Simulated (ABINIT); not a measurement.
# CaF2 (Fluorite): a self-consistent loop beyond G0W0, cycle by cycle, part 2 of 2

Wanted: G0W0 and self-consistent gaps of CaF2 (Fluorite), with the cost of the cycles.

ABINIT 10.8.3; PBE and many-body steps on it, plane waves. Known limits of the many-body steps: not at the basis limit; coarse k mesh.

So far. Step 10 (evGW, cycle 1): Against G0W0 in ABINIT (4×4×4 mesh, 118 bands, screening to 163.3 eV, Godby-Needs plasmon pole), the gap moves by +1.375 eV. Step 13 (evGW, cycle 2): Against the cycle before, the gap moves by +0.101 eV.

### Step 16. evGW, cycle 3

This step: evGW on PBE, plane waves, norm-conserving pseudopotentials.

Contents of run.abi:

```
acell 3*1.0 Angstrom
rprim 
  0.000000000000 2.731000000000 2.731000000000
  2.731000000000 0.000000000000 2.731000000000
  2.731000000000 2.731000000000 -0.000000000000
ntypat 2
znucl 20 9
natom 3
typat 1 2 2
xred 
  0.000000000000 0.000000000000 0.000000000000
  0.250000000000 0.250000000000 0.250000000000
  0.750000000000 0.750000000000 0.750000000000
pp_dirpath "pseudos"
pseudos "Ca.upf, F.upf"
ecut 36
ngkpt 4 4 4
nshiftk 1
shiftk 0 0 0
kptopt 1
chksymbreak 0
istwfk *1
occopt 1
irdwfk 1
optdriver 4
nband 118
gwcalctyp 10
ecutsigx 36
symsigma 1
nkptgw 8
kptgw 
  0.0000000000 0.0000000000 0.0000000000
  0.2500000000 0.0000000000 0.0000000000
  0.5000000000 0.0000000000 0.0000000000
  0.2500000000 0.2500000000 0.0000000000
  0.5000000000 0.2500000000 0.0000000000
  -0.2500000000 0.2500000000 0.0000000000
  0.5000000000 0.5000000000 0.0000000000
  -0.2500000000 0.5000000000 0.2500000000
bdgw 
  7 18
  7 18
  7 18
  7 18
  7 18
  7 18
  7 18
  7 18
ecuteps 6
irdscr 1
ppmodel 1
irdqps 1
indata_prefix "in"
outdata_prefix "out"
tmpdata_prefix "tmp"
```

Run with:

```sh
$ OMP_NUM_THREADS=1 mpirun -n 4 abinit run.abi > log
```

It took 1.8 min on 4 MPI ranks of Arm Neoverse V1, shared host; peak memory 1 GiB; 7 min of CPU time.

Numbers from this step:

| Property | Result |
| --- | --- |
| quasiparticle gap on the mesh | 11.75 eV |
| gap of the density functional on the mesh | 7.332 eV |
| k of the valence top | 0.5, 0.5, 0 |
| k of the conduction bottom | 0, 0, 0 |
| least direct quasiparticle gap on the computed points | 12.08 eV |

Against the cycle before, the gap moves by +0.011 eV.

### Step 17. Screening, 4×4×4 mesh, 118 bands, screening to 163.3 eV

This step: RPA screening on PBE, plane waves, norm-conserving pseudopotentials.

Contents of run.abi:

```
acell 3*1.0 Angstrom
rprim 
  0.000000000000 2.731000000000 2.731000000000
  2.731000000000 0.000000000000 2.731000000000
  2.731000000000 2.731000000000 -0.000000000000
ntypat 2
znucl 20 9
natom 3
typat 1 2 2
xred 
  0.000000000000 0.000000000000 0.000000000000
  0.250000000000 0.250000000000 0.250000000000
  0.750000000000 0.750000000000 0.750000000000
pp_dirpath "pseudos"
pseudos "Ca.upf, F.upf"
ecut 36
ngkpt 4 4 4
nshiftk 1
shiftk 0 0 0
kptopt 1
chksymbreak 0
istwfk *1
occopt 1
irdwfk 1
optdriver 3
nband 118
ecuteps 6
inclvkb 2
awtr 1
symchi 1
gwcalctyp 10
mbpt_sciss 5.764 eV
nqptdm 1
qptdm 
  0 0 0
indata_prefix "in"
outdata_prefix "out"
tmpdata_prefix "tmp"
```

Wall time 6.5 s (4 MPI ranks); peak memory 0.75 GiB; 26 s of CPU time.

Numbers from this step:

```
ε∞ with local fields, on this mesh, along the program's q direction : 1.866
the same without local fields                                       : 1.988
plasma frequency                                                    : 28.50 eV
plane waves in the screening matrix                                 : 181
```

This screening uses the functional's bands under a rigid shift, the mean opening of the cycle before.

### Step 18. Screening, 4×4×4 mesh, 118 bands, screening to 163.3 eV

This step: RPA screening on PBE from quasiparticle energies, plane waves, norm-conserving pseudopotentials.

run.abi, as its differences from that of step 17:

```diff
@@ -30,7 +30,13 @@
 symchi 1
+irdqps 1
 gwcalctyp 10
-mbpt_sciss 5.764 eV
-nqptdm 1
+nqptdm 7
 qptdm 
-  0 0 0
+  0.2500000000 0.0000000000 0.0000000000
+  0.5000000000 0.0000000000 0.0000000000
+  0.2500000000 0.2500000000 0.0000000000
+  0.5000000000 0.2500000000 0.0000000000
+  -0.2500000000 0.2500000000 0.0000000000
+  0.5000000000 0.5000000000 0.0000000000
+  -0.2500000000 0.5000000000 0.2500000000
 indata_prefix "in"
```

Contents of mrgscr.stdin:

```
2
merged
q0_SCR
out_SCR
1
```

Run with:

```sh
$ OMP_NUM_THREADS=1 mpirun -n 4 abinit run.abi > log; mrgscr < mrgscr.stdin
```

Elapsed: 24 s, on 4 MPI ranks; peak memory 0.72 GiB.

Numbers from this step:

| Property | Result |
| --- | --- |
| plasma frequency | 28.50 eV |
| plane waves in the screening matrix | 181 |

This screening reads the quasiparticle levels of the cycle before.

### Step 19. evGW, cycle 4

This step: evGW on PBE, plane waves, norm-conserving pseudopotentials.

run.abi, as its differences from that of step 18:

```diff
@@ -24,12 +24,10 @@
 irdwfk 1
-optdriver 3
+optdriver 4
 nband 118
-ecuteps 6
-inclvkb 2
-awtr 1
-symchi 1
-irdqps 1
 gwcalctyp 10
-nqptdm 7
-qptdm 
+ecutsigx 36
+symsigma 1
+nkptgw 8
+kptgw 
+  0.0000000000 0.0000000000 0.0000000000
   0.2500000000 0.0000000000 0.0000000000
@@ -41,2 +39,15 @@
   -0.2500000000 0.5000000000 0.2500000000
+bdgw 
+  7 18
+  7 18
+  7 18
+  7 18
+  7 18
+  7 18
+  7 18
+  7 18
+ecuteps 6
+irdscr 1
+ppmodel 1
+irdqps 1
 indata_prefix "in"
```

Run with:

```sh
$ OMP_NUM_THREADS=1 mpirun -n 4 abinit run.abi > log
```

Elapsed: 1.8 min, on 4 MPI ranks; peak memory 1 GiB.

Numbers from this step:

```yaml
quasiparticle_gap_on_the_mesh: 11.76 eV
gap_of_the_density_functional_on_the_mesh: 7.332 eV
k_of_the_valence_top: 0.5, 0.5, 0
k_of_the_conduction_bottom: 0, 0, 0
least_direct_quasiparticle_gap_on_the_computed_points: 12.08 eV
```

Against the cycle before, the gap moves by +0.001 eV.

### Step 20. Side by side

Times are wall times on 4 MPI ranks of Arm Neoverse V1, shared host, good to a factor of about two. A run's time includes the screening step that it read.

```tsv
run	mesh	bands	screening cutoff (eV)	DFT gap (eV)	gap on the mesh (eV)	direct (eV)	ε∞ used	time
G0W0	4×4×4	118	163.3	7.332	10.268	10.590	2.18	37 s
evGW0, cycle 1	4×4×4	118	163.3	7.332	10.835	11.171	2.18	2.2 min
evGW0, cycle 2	4×4×4	118	163.3	7.332	10.787	11.110	2.18	2.2 min
evGW0, cycle 3	4×4×4	118	163.3	7.332	10.779	11.104	2.18	2.2 min
evGW, cycle 1	4×4×4	118	163.3	7.332	11.643	11.970	1.91	2.3 min
evGW, cycle 2	4×4×4	118	163.3	7.332	11.744	12.070	1.87	2.3 min
evGW, cycle 3	4×4×4	118	163.3	7.332	11.755	12.082	1.87	2.3 min
evGW, cycle 4	4×4×4	118	163.3	7.332	11.756	12.082	1.87	2.3 min
```

### Step 21. Outcome

```json
{
 "G0W0": "10.268 eV",
 "evGW0, cycle 1": "10.835 eV",
 "evGW0, cycle 2": "10.787 eV",
 "evGW0, cycle 3": "10.779 eV",
 "evGW, cycle 1": "11.643 eV",
 "evGW, cycle 2": "11.744 eV",
 "evGW, cycle 3": "11.755 eV",
 "evGW, cycle 4": "11.756 eV",
 "known limits": "not at the basis limit; coarse k mesh"
}
```

**Reading.** Only the bands that the input lists are updated; the others, empty or deep, keep the functional's energies or take a rigid shift. The evGW loop starts from the last levels of evGW0, so its cycles and time come on top of those. evGW0 ends at 10.78 eV, +0.51 eV from G0W0, after 3 cycles that took 5.3 min beside the first screening; the last moved the gap by 0.008 eV. evGW ends at 11.76 eV, +1.49 eV from G0W0, after 4 cycles that took 9.1 min beside the first screening; the last moved the gap by 0.001 eV. The first cycle of evGW0 takes the full correction, without the factor Z, so it overshoots the one-shot value. Bands and cutoff are finite, so the gap is not at the basis limit. The miss can reach some tenths of an eV and take either sign; the mesh is an error of its own. The 4×4×4 mesh is coarse for this cell, which bears on the long-range parts of exchange and screening. In the updated screening the q = 0 part is built from Kohn-Sham bands under a rigid shift, the other q from the quasiparticle levels.

[Paths, hosts, dates, memory and timing lines, banners, echoed tables and standing remarks are left out of the program output.]

[Logs are printed without paths, hosts, clocks, repeated set-up lines and the standing remarks that a program may print on its own settings, such as how far it seeks lower states.]

[Runs of the session that timed out or met a known fault of the program may be left out.]

[Hosts, paths, dates, database ids (printed as entryN), source tags and the programs' standing remarks are cut or masked in the printed files.]

[G0W0 gaps are taken among the corrected bands and points alone; a level outside them can change the order at an edge.]

[Where the unnamed code stands beside ABINIT at settings called matched, ABINIT's density can come from a denser mesh and the files from another edition; pairs whose starting gaps differed by over 0.03 eV were left out, so agreement reads better than it is.]
